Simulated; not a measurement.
# Calculated records

```
! title: Effective band structure of VAu4
! method: DFT, LDA, plane-wave PAW, default files, scalar-relativistic
! program: unnamed code
! settings: cutoff 420 eV, 10×10×10 k-mesh, Fermi-Dirac occupations, smearing width 0.05 eV, collinear spin, photon energies (21.2, 150, 1486.7, 5414.7, 5950) eV, gaussian fwhm 0.1 eV, lorentzian fwhm at zero 0.2 eV, sample temperature 20 K, light unpolarised, analyser angle 54.7 deg from the beam (unpolarised) or the polarisation (linear), emission gaussian fwhm 0.3 eV, DOS k mesh 14×14×14, DOS method tetrahedron, spectral half width 0.08 eV, supercell matrix ([2, -1, 0], [-1, 2, -1], [-1, 0, 2]), paw, starting moments 0 0 0 0 2 μB
! cost: 1 run, 56 s in all on 4 threads of Intel Xeon Platinum 8488C (Sapphire Rapids), shared host (the runs of this entry)
! notes: The run is spin-polarised, with a total moment of 1.78 μB a cell (absolute 1.96). Spin–orbit coupling is left out, which matters for the heavy atoms here.
! least gap of the main run, on its meshes and path: under 0.05 eV or none
! weight of the stored levels near the edges (6 eV each way at most) held by levels of under half a state: 73 %, in 30.1 levels a point
! strongest listed peak within 13 eV of the zero, at 1486.7 eV: 4.7 eV binding, mostly Au 5d
! strongest listed peak within 13 eV of the zero, at 21.2 eV: 4.7 eV binding, mostly Au 5d
! Au 5d centre of the filled part: -4.43 eV (9.7 states an atom)
CELL_PARAMETERS angstrom
-3.24553 3.24553 2.01503
3.24553 -3.24553 2.01503
3.24553 3.24553 -2.01503
ATOMIC_POSITIONS crystal
Au 0.20474 0.60342 0.80816
Au 0.79526 0.39658 0.19184
Au 0.60342 0.79526 0.39867
Au 0.39658 0.20474 0.60133
V 0.00000 0.00000 0.00000
```

[Logs are printed without paths, hosts, clocks, repeated set-up lines and the standing remarks that a program may print on its own settings, such as how far it seeks lower states.]

[Hosts, paths, dates, database ids (printed as entryN), source tags and the programs' standing remarks are cut or masked in the printed files.]

[Maps of the electrostatic potential energy from the program leave out the sawtooth potential of an applied field or a dipole correction, so their vacuum need not be flat; work functions include it.]
